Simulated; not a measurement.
Below: the vibrational modes at Γ of BaTe, space group Pm-3m.

Computed with an electronic-structure code: DFT LDA, scalar-relativistic, plane waves, norm-conserving pseudopotentials. Settings: cutoff 1120 eV, 8×8×8 k-mesh, Fermi-Dirac occupations, smearing width 0.0213481 eV, window half width 1.27 eV, PAW set nc. The program's warnings: eigensolver not converged. Spin–orbit coupling is left out, which can shift and split bands of the heavier elements.

No LO-TO term; unit eigenvectors of the mass-weighted matrix. The modes at Γ (shares of kinetic energy by element, %):

```csv
mode,frequency (cm⁻¹),symmetry,Ba %,Te %
1,0.0,T1u,52,48
2,0.0,T1u,52,48
3,0.0,T1u,52,48
4,75.3,T1u,48,52
5,75.3,T1u,48,52
6,75.3,T1u,48,52
```

Displacements in mode 6 (75.3 cm⁻¹), the largest set to 1:
```
Ba1  0.00  0.00 -0.93
Te2  0.00  0.00  1.00
```

**Question.** What are the main numbers here, and why do they look so?

The highest mode in this list at Γ, 75.3 cm⁻¹, has its largest share on Te (52 % of the kinetic energy). 2 atoms give 6 modes, of which three are translations at zero and 3 are optical. In the optical mode the centre of mass rests, so Te takes the share M(Ba)/(M(Te) + M(Ba)) = 52 % of the kinetic energy.

Wall times in the study that this comes from, which may hold more runs than are used here (LDA, BaTe, 2 atoms, cutoff 1120 eV), all on 4 threads of Arm Neoverse V2, shared host:

| run | k-mesh | dense mesh | runs | wall time |
| --- | --- | --- | --- | --- |
| SCF | 4×4×4 | – | 1 | 3.7 s |
| cell relaxation | 6×6×6 | – | 1 | 7.4 s |
| cell relaxation | 10×10×10 | – | 2 | 8.7 to 12 s each |
| SCF, dense-mesh levels and bands, from a saved state | 10×10×10 | 12×12×12 | 1 | 11 s |
| SCF and states at listed k-points, from a saved state | 10×10×10 | – | 1 | 17 s |
| DFPT phonons and electron-phonon coupling | 8×8×8 | – | 1 | 2 min |

Each time is that of one step. Some steps read the files of earlier runs, which need not all be listed here.

[Launcher and loader lines and one remark on files are left out of these logs.]

[Logs are printed without paths, hosts, clocks, repeated set-up lines and the standing remarks that a program may print on its own settings, such as how far it seeks lower states.]

[Hosts, paths, dates, database ids (printed as entryN), source tags and the programs' standing remarks are cut or masked in the printed files.]
